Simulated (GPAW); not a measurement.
## Angle-resolved view of monolayer T-PbI2, strain +3 %

How far below the vacuum do the levels of monolayer T-PbI2, strain +3 % lie, and where along the normal do they sit? Spin–orbit coupling is left out of the bands unless a step names it.

Calculated with GPAW 26.7.0; DFT, PBEsol, PAW datasets of GPAW, plane waves, scalar-relativistic.

## 1. Starting point

The cell holds 3 atoms: 2 I and 1 Pb. Cell: a = 4.692 Å, b = 4.692 Å, c = 18.698 Å, α = 90.0°, β = 90.0°, γ = 120.0°. It derives from PbI2. How the cell was made: sheets cut from a layered crystal; 1 sheet; biaxial strain (%): 3. Regions: L1, 1 atom (1 I); L2, 1 atom (1 Pb); L3, 1 atom (1 I). Vacuum lies along c.

Structure file:

```xyz
3
Lattice="4.6917 0.0000 0.0000 -2.3458 4.0631 0.0000 0.0000 0.0000 18.6978" Properties=species:S:1:pos:R:3
I     0.0000    2.7087   11.1978
Pb    0.0000    0.0000    9.3489
I     2.3458    1.3544    7.5000
```

## 2. Relaxing the atoms

The cut or typed positions aren't at rest, and spectra shift with geometry, so the relaxation comes first.

run.py

```python
import json
import numpy as np
from ase import Atoms
from ase.parallel import paropen
from gpaw import GPAW, PW, FermiDirac, Mixer, MixerDif, setup_paths
from ase.constraints import FixAtoms
from ase.optimize import BFGS

setup_paths.insert(0, '.')
atoms = Atoms(['I', 'Pb', 'I'],
              cell=[[4.69165, 0.0, 0.0], [-2.345825, 4.063088, 0.0], [0.0, 0.0, 18.69781]],
              scaled_positions=[[0.333333, 0.666667, 0.598884], [0.0, 0.0, 0.5], [0.666667, 0.333333, 0.401116]],
              pbc=(True, True, True))
params = dict(mode=PW(420),
              xc='PBEsol',
              kpts={'size': (6, 6, 1), 'gamma': True},
              occupations=FermiDirac(0.02),
              nbands=-8,
              maxiter=200,
              txt='gs.txt',
              mixer=Mixer(0.05, 8, 80))
atoms.calc = calc = GPAW(**params)
opt = BFGS(atoms, trajectory='relax.traj', logfile='relax.log')
done = opt.run(fmax=0.03, steps=45)
atoms.get_potential_energy()
ef = calc.get_fermi_level()
nk, ns = len(calc.get_ibz_k_points()), calc.get_number_of_spins()
out = dict(free=atoms.get_potential_energy(force_consistent=True), ef=ef, nel=calc.get_number_of_electrons(), cell=atoms.cell[:], frac=atoms.get_scaled_positions(wrap=False),
           eig=[[calc.get_eigenvalues(k, s) for k in range(nk)] for s in range(ns)], forces=atoms.get_forces(apply_constraint=False), done=bool(done))
out['v'] = calc.get_electrostatic_potential().mean(axis=(0, 1))
with paropen('out.json', 'w') as f:
    json.dump(out, f, default=lambda a: a.tolist())
```

Started as:

```console
> gpaw-setup -f PBEsol I > setup.log
> gpaw-setup -f PBEsol Pb > setup.log
> OMP_NUM_THREADS=1 mpirun -n 4 gpaw python run.py > run.log
```

Numbers of over 12 decimals in the logs are rounded to 6 here.

Output:

```text
__  _  _
 | _ |_)|_||  |
 |__||  | ||/\| - 26.7.0

units:  Angstrom and eV
cores:  4
OpenMP: True

Versions:

Paths:

Git-hashes:

OMP_NUM_THREADS: 1

Environment variables:
  GPAW_CPUPY:          False
  GPAW_DEBUG:          False
  GPAW_MPI_BACKEND:    cgpaw
  GPAW_MPI_OPTIONS:    None
  GPAW_NO_C_EXTENSION: False
  GPAW_NO_GPU_MPI:     False
  GPAW_TRACE:          False
  GPAW_USE_GPUS:       False

Input parameters:
  mode=PW(ecut=420.0),
  kpts=MonkhorstPack(size=(6, 6, 1), gamma=True),
  maxiter=200,
  mixer=Pulay(name='pulay', nmaxold=8, beta=0.05, weight=80, sigma=0.015, g_ss=None),
  nbands=-8,
  occupations=Occupations(name='fermi-dirac', width=0.02, fixmagmom=False),
  xc=XC(name='PBEsol')

Diagonalizing LCAO Hamiltonian
Converting LCAO to pw mode

         I

       Pb

              I

Atoms  # Å, Bohr magnetons
|   | symbol |         x |        y |         z |    initial magnetic moments |
|---|--------|-----------|----------|-----------|-----------------------------|
| 0 |      I | -0.000002 | 2.708727 | 11.197819 | ( 0.0000,  0.0000,  0.0000) |
| 1 |     Pb |  0.000000 | 0.000000 |  9.348905 | ( 0.0000,  0.0000,  0.0000) |
| 2 |      I |  2.345827 | 1.354361 |  7.499991 | ( 0.0000,  0.0000,  0.0000) |

Unit cell  # Å
| periodic |         x |        y |         z |   lengths |     angles |
|----------|-----------|----------|-----------|-----------|------------|
|      yes |  4.691650 | 0.000000 |  0.000000 |  4.691650 |  90.000000 |
|      yes | -2.345825 | 4.063088 |  0.000000 |  4.691650 |  90.000000 |
|      yes |  0.000000 | 0.000000 | 18.697810 | 18.697810 | 120.000001 |

Number of symmetries: 2
Symmetry operations  # r_c * U_cc + t_c -> r_c
|   | kind |            matrix            |
|---|------|------------------------------|
| 0 |  E   |  1, 0, 0,  0, 1, 0,  0, 0, 1 |
| 1 |  i   | -1, 0, 0,  0,-1, 0,  0, 0,-1 |

BZ-sampling:
  Number of BZ points: 36
  Number of IBZ points: 20

  Monkhorst-Pack size: [6, 6, 1]
  Monkhorst-Pack shift: [0.083333, 0.083333, 0.0]

K-points  # in reciprocal-cell coordinates
|     |                                coordinates |     weight |
|-----|--------------------------------------------|------------|
|   0 | (  0.00000000,   0.00000000,   0.00000000) | 0.02777778 |
|   1 | (  0.00000000,   0.16666667,   0.00000000) | 0.05555556 |
|   2 | (  0.00000000,   0.33333333,   0.00000000) | 0.05555556 |
|   3 | (  0.00000000,   0.50000000,   0.00000000) | 0.02777778 |
|   4 | (  0.16666667,  -0.33333333,   0.00000000) | 0.05555556 |
|   5 | (  0.16666667,  -0.16666667,   0.00000000) | 0.05555556 |
|   6 | (  0.16666667,   0.00000000,   0.00000000) | 0.05555556 |
|   7 | (  0.16666667,   0.16666667,   0.00000000) | 0.05555556 |
|   8 | (  0.16666667,   0.33333333,   0.00000000) | 0.05555556 |
|   9 | (  0.16666667,   0.50000000,   0.00000000) | 0.05555556 |
| ... |                                            |            |
|  19 | (  0.50000000,   0.50000000,   0.00000000) | 0.02777778 |

Plane wave coefficients: 6996
Cutoff: 420.0 eV

Spin-components: 1 (collinear spins)
Bands:           22
Projectors:      16
Spin-degeneracy: 2
Datatype:        complex128

  Storage: CPU
  Wave functions: 48_977_280 bytes (12_244_320 per core)
  Projectors: 51_203_520 bytes (12_800_880 per core)

Parallelization:
  kpt:    4
  domain: 1
  band:   1

Density:
  Valence electrons: 28.0
  Components: 1
  Grid points: [24 24 90]
  Charge: 0.0  # |e|

Potential:
  Grid points: [24 24 90]

species:
  I:
    name:    Iodine
    Z:       53.0
    valence: 7
    core:    46
    charge:  0.0  # [|e|]
    compensation charges:
      type: gauss
      rc: 0.37  # [Å]
      lmax: 2
    cutoffs:
      filter: 2.06  # [Å]
      core: 2.90  # [Å]
    projectors
    | kind |    occ | energy [eV] | rcut [Å] |
    |------|--------|-------------|----------|
    |   5s |  2.000 |     -17.423 |    1.164 |
    |   5p |  5.000 |      -7.100 |    1.164 |
    |    s |        |       9.788 |    1.164 |
    |    p |        |      20.112 |    1.164 |
    |    d |        |       0.000 |    1.164 |

    Using partial waves for I as LCAO basis

  Pb:
    name:    Lead
    Z:       82.0
    valence: 14
    core:    68
    charge:  0.0  # [|e|]
    compensation charges:
      type: gauss
      rc: 0.38  # [Å]
      lmax: 2
    cutoffs:
      filter: 2.36  # [Å]
      core: 2.43  # [Å]
    projectors
    | kind |    occ | energy [eV] | rcut [Å] |
    |------|--------|-------------|----------|
    |   6s |  2.000 |     -12.024 |    1.259 |
    |   6p |  2.000 |      -3.525 |    1.275 |
    |   5d | 10.000 |     -21.194 |    1.217 |
    |    s |        |      15.187 |    1.259 |
    |    p |        |      23.686 |    1.275 |
    |    d |        |       6.017 |    1.217 |

    Using partial waves for Pb as LCAO basis

Reference energy: -954042.994827  # eV

eigensolver:
  PPCG
  Converge bands: occupied
  niter=2

density mixing:
  Pulay-Mixer
  Linear mixing parameters: 0.05
  Old densities: 8
  Fourier metric: weight=80, sigma=0.015

occupation numbers:
  Fermi-Dirac:
    width: 0.0200  # eV

poisson solver:
  ecut: 3360.0  # eV

xc functional:
  name: PBEsol with 2 nearest neighbor stencil

Initialization done in: 1.150 s

convergence criteria:
- Maximum [total energy] change in last 3 cyles: 0.0005 eV / valence electron
- Maximum integral of absolute [dens]ity change: 0.0001 electrons / valence electron
- Maximum integral of absolute [eigenst]ate change: 4e-08 eV^2 / valence electron
maximum number of iterations: 200

SCF iterations
|iter     |     time |      energy | eigst |  dens |
|---------|----------|-------------|-------|-------|
|iter:   1|       0s |   -9.603850 | -0.33 |       |
|iter:   2|       1s |   -9.551301 | -2.25 | -1.36 |
|iter:   3|       3s |   -9.402747 | -2.14 | -1.41 |
|iter:   4|       4s |   -9.397870 | -2.89 | -1.66 |
|iter:   5|       6s |   -9.391889c| -3.64 | -1.75 |
|iter:   6|       7s |   -9.399270c| -3.59 | -2.10 |
|iter:   7|       8s |   -9.391861c| -3.45 | -2.17 |
|iter:   8|      10s |   -9.392309c| -4.75 | -2.99 |
|iter:   9|      11s |   -9.391833c| -5.30 | -2.73 |
|iter:  10|      13s |   -9.391829c| -6.43 | -3.51 |
|iter:  11|      14s |   -9.391816c| -5.87 | -3.55 |
|iter:  12|      16s |   -9.391817c| -7.39 | -4.04c|
|iter:  13|      17s |   -9.391817c| -7.99c| -4.39c|

Converged in 13 steps
SCF loop duration: 18.733 s (1.441 s/step)
Energy contributions relative to reference atoms: (reference = -954042.994827)

Energy contributions:
  Kinetic:          14.788124
  Coulomb:         -16.665861
  Zero:             -0.026107
  External:          0.000000
  Xc:               -7.487972
  Entropy:          -0.000000
  Spinorbit:         0.000000
  ----------------------------
  Free energy:      -9.391817
  Extrapolated:     -9.391817

dipole moment: (-9.933222, -17.204845, 0.000178)  # |e|*Ang

Fermi level: -1.834
Eigenvalues  # (at kpt = [0.000, 0.000, 0.000])
| band index |      eig [eV] | occ [0-2] |
|------------|---------------|-----------|
|          0 |       -19.240 |     2.000 |
|        ... |               |           |
|          6 |       -14.527 |     2.000 |
|          7 |        -9.880 |     2.000 |
|          8 |        -4.255 |     2.000 |
|          9 |        -4.176 |     2.000 |
|         10 |        -4.176 |     2.000 |
|         11 |        -3.944 |     2.000 |
|         12 |        -3.944 |     2.000 |
|         13 |        -3.794 |     2.000 |
|         14 |        -1.029 |     0.000 |
|         15 |        -0.043 |     0.000 |
|         16 |        -0.043 |     0.000 |
|         17 |         2.403 |     0.000 |
|         18 |         2.796 |     0.000 |
|         19 |         3.315 |     0.000 |
|         20 |         3.987 |     0.000 |
|         21 |         4.413 |     0.000 |

Gap: 2.418 eV
Transition (v -> c):
  (s=0, k=11, n=13, [0.33, -0.17, 0.00]) -> (s=0, k=0, n=14, [0.00, 0.00, 0.00])
Direct/indirect transitions are different
Direct gap: 2.764 eV
Transition at: (s=0, k=0, n=13, [0.00, 0.00, 0.00])

Forces  # eV/Ang
|        x |        y |        z |
|----------|----------|----------|
|  0.00001 | -0.00000 | -0.24587 |  # I    0
|  0.00000 |  0.00000 |  0.00000 |  # Pb   1
| -0.00001 |  0.00000 |  0.24587 |  # I    2

Force computation time: 0.132  # s

         I

       Pb

              I

Atoms  # Å, Bohr magnetons
|   | symbol |         x |        y |         z |    initial magnetic moments |
|---|--------|-----------|----------|-----------|-----------------------------|
| 0 |      I | -0.000002 | 2.708727 | 11.194307 | ( 0.0000,  0.0000,  0.0000) |
| 1 |     Pb |  0.000000 | 0.000000 |  9.348905 | ( 0.0000,  0.0000,  0.0000) |
| 2 |      I |  2.345827 | 1.354361 |  7.503503 | ( 0.0000,  0.0000,  0.0000) |

Unit cell  # Å
| periodic |         x |        y |         z |   lengths |     angles |
|----------|-----------|----------|-----------|-----------|------------|
|      yes |  4.691650 | 0.000000 |  0.000000 |  4.691650 |  90.000000 |
|      yes | -2.345825 | 4.063088 |  0.000000 |  4.691650 |  90.000000 |
|      yes |  0.000000 | 0.000000 | 18.697810 | 18.697810 | 120.000001 |

Initialization done in: 0.335 s

convergence criteria:
- Maximum [total energy] change in last 3 cyles: 0.0005 eV / valence electron
- Maximum integral of absolute [dens]ity change: 0.0001 electrons / valence electron
- Maximum integral of absolute [eigenst]ate change: 4e-08 eV^2 / valence electron
maximum number of iterations: 200

SCF iterations
|iter     |     time |      energy | eigst |  dens |
|---------|----------|-------------|-------|-------|
|iter:   1|      19s |   -9.393593c| -5.05 |       |
|iter:   2|      20s |   -9.393576c| -6.79 | -3.37 |
|iter:   3|      22s |   -9.393527c| -5.78 | -3.44 |
|iter:   4|      23s |   -9.393520c| -6.95 | -3.82 |
|iter:   5|      25s |   -9.393518c| -7.16 | -4.14c|
|iter:   6|      26s |   -9.393517c| -7.53c| -4.08c|

Converged in 6 steps
SCF loop duration: 8.573 s (1.429 s/step)
Energy contributions relative to reference atoms: (reference = -954042.994827)

Energy contributions:
  Kinetic:          14.916725
  Coulomb:         -16.770283
  Zero:             -0.026199
  External:          0.000000
  Xc:               -7.513760
  Entropy:          -0.000000
  Spinorbit:         0.000000
  ----------------------------
  Free energy:      -9.393517
  Extrapolated:     -9.393517

dipole moment: (-9.933282, -17.204948, -0.000316)  # |e|*Ang

Fermi level: -1.834
Eigenvalues  # (at kpt = [0.000, 0.000, 0.000])
| band index |      eig [eV] | occ [0-2] |
|------------|---------------|-----------|
|          0 |       -19.236 |     2.000 |
|        ... |               |           |
|          6 |       -14.529 |     2.000 |
|          7 |        -9.875 |     2.000 |
|          8 |        -4.251 |     2.000 |
|          9 |        -4.181 |     2.000 |
|         10 |        -4.181 |     2.000 |
|         11 |        -3.948 |     2.000 |
|         12 |        -3.948 |     2.000 |
|         13 |        -3.795 |     2.000 |
|         14 |        -1.032 |     0.000 |
|         15 |        -0.042 |     0.000 |
|         16 |        -0.042 |     0.000 |
|         17 |         2.403 |     0.000 |
|         18 |         2.795 |     0.000 |
|         19 |         3.316 |     0.000 |
|         20 |         3.994 |     0.000 |
|         21 |         4.411 |     0.000 |

Gap: 2.414 eV
Transition (v -> c):
  (s=0, k=11, n=13, [0.33, -0.17, 0.00]) -> (s=0, k=0, n=14, [0.00, 0.00, 0.00])
Direct/indirect transitions are different
Direct gap: 2.763 eV
Transition at: (s=0, k=0, n=13, [0.00, 0.00, 0.00])

Forces  # eV/Ang
|        x |        y |        z |
|----------|----------|----------|
|  0.00001 | -0.00000 | -0.23963 |  # I    0
|  0.00000 |  0.00000 |  0.00000 |  # Pb   1
| -0.00001 |  0.00000 |  0.23963 |  # I    2

Force computation time: 0.135  # s

         I

       Pb

              I

Atoms  # Å, Bohr magnetons
|   | symbol |         x |         y |         z |    initial magnetic moments |
|---|--------|-----------|-----------|-----------|-----------------------------|
| 0 |      I |  0.000002 |  2.708724 | 11.059432 | ( 0.0000,  0.0000,  0.0000) |
| 1 |     Pb | -0.000000 | -0.000000 |  9.348905 | ( 0.0000,  0.0000,  0.0000) |
| 2 |      I |  2.345823 |  1.354364 |  7.638378 | ( 0.0000,  0.0000,  0.0000) |

Unit cell  # Å
| periodic |         x |        y |         z |   lengths |     angles |
|----------|-----------|----------|-----------|-----------|------------|
|      yes |  4.691650 | 0.000000 |  0.000000 |  4.691650 |  90.000000 |
|      yes | -2.345825 | 4.063088 |  0.000000 |  4.691650 |  90.000000 |
|      yes |  0.000000 | 0.000000 | 18.697810 | 18.697810 | 120.000001 |

Initialization done in: 0.336 s

convergence criteria:
- Maximum [total energy] change in last 3 cyles: 0.0005 eV / valence electron
- Maximum integral of absolute [dens]ity change: 0.0001 electrons / valence electron
- Maximum integral of absolute [eigenst]ate change: 4e-08 eV^2 / valence electron
maximum number of iterations: 200

SCF iterations
|iter     |     time |      energy | eigst |  dens |
|---------|----------|-------------|-------|-------|
|iter:   1|      28s |   -9.495573 | -1.89 |       |
|iter:   2|      29s |   -9.475759 | -3.72 | -1.82 |
|iter:   3|      31s |   -9.412076 | -2.71 | -1.88 |
|iter:   4|      32s |   -9.403720 | -3.91 | -2.29 |
|iter:   5|      34s |   -9.401042c| -3.91 | -2.47 |
|iter:   6|      35s |   -9.399929c| -4.52 | -2.56 |
|iter:   7|      37s |   -9.399929c| -6.12 | -3.18 |
|iter:   8|      38s |   -9.399906c| -5.76 | -3.20 |
|iter:   9|      39s |   -9.399905c| -7.14 | -3.83 |
|iter:  10|      41s |   -9.399905c| -7.45c| -3.89 |
|iter:  11|      42s |   -9.399905c| -8.31c| -4.40c|

Converged in 11 steps
SCF loop duration: 15.537 s (1.412 s/step)
Energy contributions relative to reference atoms: (reference = -954042.994827)

Energy contributions:
  Kinetic:          20.908146
  Coulomb:         -21.692136
  Zero:             -0.028584
  External:          0.000000
  Xc:               -8.587332
  Entropy:           0.000000
  Spinorbit:         0.000000
  ----------------------------
  Free energy:      -9.399905
  Extrapolated:     -9.399905

dipole moment: (-9.940343, -17.217179, -0.000094)  # |e|*Ang

Fermi level: -1.834
Eigenvalues  # (at kpt = [0.000, 0.000, 0.000])
| band index |      eig [eV] | occ [0-2] |
|------------|---------------|-----------|
|          0 |       -19.113 |     2.000 |
|        ... |               |           |
|          6 |       -14.565 |     2.000 |
|          7 |        -9.660 |     2.000 |
|          8 |        -4.345 |     2.000 |
|          9 |        -4.345 |     2.000 |
|         10 |        -4.105 |     2.000 |
|         11 |        -4.077 |     2.000 |
|         12 |        -4.077 |     2.000 |
|         13 |        -3.838 |     2.000 |
|         14 |        -1.116 |     0.000 |
|         15 |         0.004 |     0.000 |
|         16 |         0.004 |     0.000 |
|         17 |         2.399 |     0.000 |
|         18 |         2.761 |     0.000 |
|         19 |         3.329 |     0.000 |
|         20 |         4.232 |     0.000 |
|         21 |         4.771 |     0.000 |

Gap: 2.185 eV
Transition (v -> c):
  (s=0, k=14, n=13, [0.33, 0.33, 0.00]) -> (s=0, k=0, n=14, [0.00, 0.00, 0.00])
Direct/indirect transitions are different
Direct gap: 2.723 eV
Transition at: (s=0, k=0, n=13, [0.00, 0.00, 0.00])

Forces  # eV/Ang
|        x |        y |        z |
|----------|----------|----------|
| -0.00001 |  0.00000 |  0.19859 |  # I    0
|  0.00000 |  0.00000 |  0.00000 |  # Pb   1
|  0.00001 | -0.00000 | -0.19859 |  # I    2

Force computation time: 0.119  # s

         I

       Pb

              I

Atoms  # Å, Bohr magnetons
|   | symbol |         x |        y |         z |    initial magnetic moments |
|---|--------|-----------|----------|-----------|-----------------------------|
| 0 |      I |  0.000000 | 2.708725 | 11.120554 | ( 0.0000,  0.0000,  0.0000) |
| 1 |     Pb | -0.000000 | 0.000000 |  9.348905 | ( 0.0000,  0.0000,  0.0000) |
| 2 |      I |  2.345825 | 1.354363 |  7.577256 | ( 0.0000,  0.0000,  0.0000) |

Unit cell  # Å
| periodic |         x |        y |         z |   lengths |     angles |
|----------|-----------|----------|-----------|-----------|------------|
|      yes |  4.691650 | 0.000000 |  0.000000 |  4.691650 |  90.000000 |
|      yes | -2.345825 | 4.063088 |  0.000000 |  4.691650 |  90.000000 |
|      yes |  0.000000 | 0.000000 | 18.697810 | 18.697810 | 120.000001 |

Initialization done in: 0.321 s

convergence criteria:
- Maximum [total energy] change in last 3 cyles: 0.0005 eV / valence electron
- Maximum integral of absolute [dens]ity change: 0.0001 electrons / valence electron
- Maximum integral of absolute [eigenst]ate change: 4e-08 eV^2 / valence electron
maximum number of iterations: 200

SCF iterations
|iter     |     time |      energy | eigst |  dens |
|---------|----------|-------------|-------|-------|
|iter:   1|      44s |   -9.428711 | -2.58 |       |
|iter:   2|      45s |   -9.425165 | -4.40 | -2.19 |
|iter:   3|      47s |   -9.413806 | -3.47 | -2.25 |
|iter:   4|      48s |   -9.412411c| -4.73 | -2.64 |
|iter:   5|      50s |   -9.411779c| -4.58 | -2.88 |
|iter:   6|      51s |   -9.411581c| -5.15 | -2.89 |
|iter:   7|      52s |   -9.411580c| -6.77 | -3.56 |
|iter:   8|      54s |   -9.411575c| -6.62 | -3.57 |
|iter:   9|      55s |   -9.411575c| -7.36 | -4.06c|
|iter:  10|      57s |   -9.411574c| -8.18c| -4.25c|

Converged in 10 steps
SCF loop duration: 14.059 s (1.406 s/step)
Energy contributions relative to reference atoms: (reference = -954042.994827)

Energy contributions:
  Kinetic:          18.075180
  Coulomb:         -19.371122
  Zero:             -0.026861
  External:          0.000000
  Xc:               -8.088771
  Entropy:          -0.000000
  Spinorbit:         0.000000
  ----------------------------
  Free energy:      -9.411574
  Extrapolated:     -9.411574

dipole moment: (-9.936988, -17.211368, 0.000354)  # |e|*Ang

Fermi level: -1.834
Eigenvalues  # (at kpt = [0.000, 0.000, 0.000])
| band index |      eig [eV] | occ [0-2] |
|------------|---------------|-----------|
|          0 |       -19.165 |     2.000 |
|        ... |               |           |
|          6 |       -14.550 |     2.000 |
|          7 |        -9.758 |     2.000 |
|          8 |        -4.269 |     2.000 |
|          9 |        -4.269 |     2.000 |
|         10 |        -4.173 |     2.000 |
|         11 |        -4.017 |     2.000 |
|         12 |        -4.017 |     2.000 |
|         13 |        -3.814 |     2.000 |
|         14 |        -1.077 |     0.000 |
|         15 |        -0.015 |     0.000 |
|         16 |        -0.015 |     0.000 |
|         17 |         2.402 |     0.000 |
|         18 |         2.777 |     0.000 |
|         19 |         3.326 |     0.000 |
|         20 |         4.127 |     0.000 |
|         21 |         4.818 |     0.000 |

Gap: 2.311 eV
Transition (v -> c):
  (s=0, k=14, n=13, [0.33, 0.33, 0.00]) -> (s=0, k=0, n=14, [0.00, 0.00, 0.00])
Direct/indirect transitions are different
Direct gap: 2.737 eV
Transition at: (s=0, k=0, n=13, [0.00, 0.00, 0.00])

Forces  # eV/Ang
|        x |        y |        z |
|----------|----------|----------|
|  0.00000 | -0.00000 | -0.00482 |  # I    0
|  0.00000 |  0.00000 |  0.00000 |  # Pb   1
| -0.00000 |  0.00000 |  0.00482 |  # I    2

Force computation time: 0.118  # s
```

It took 62 s on 4 MPI ranks of Arm Neoverse V1, shared host; 4.1 min of CPU time.

(Part 1 of 3 ends here.)

[Logs are printed without paths, hosts, clocks, repeated set-up lines and the standing remarks that a program may print on its own settings, such as how far it seeks lower states.]

[Hosts, paths, dates, database ids (printed as entryN), source tags and the programs' standing remarks are cut or masked in the printed files.]

[Maps of the electrostatic potential energy from the unnamed code leave out the sawtooth potential of an applied field or a dipole correction, so their vacuum need not be flat; work functions include it.]
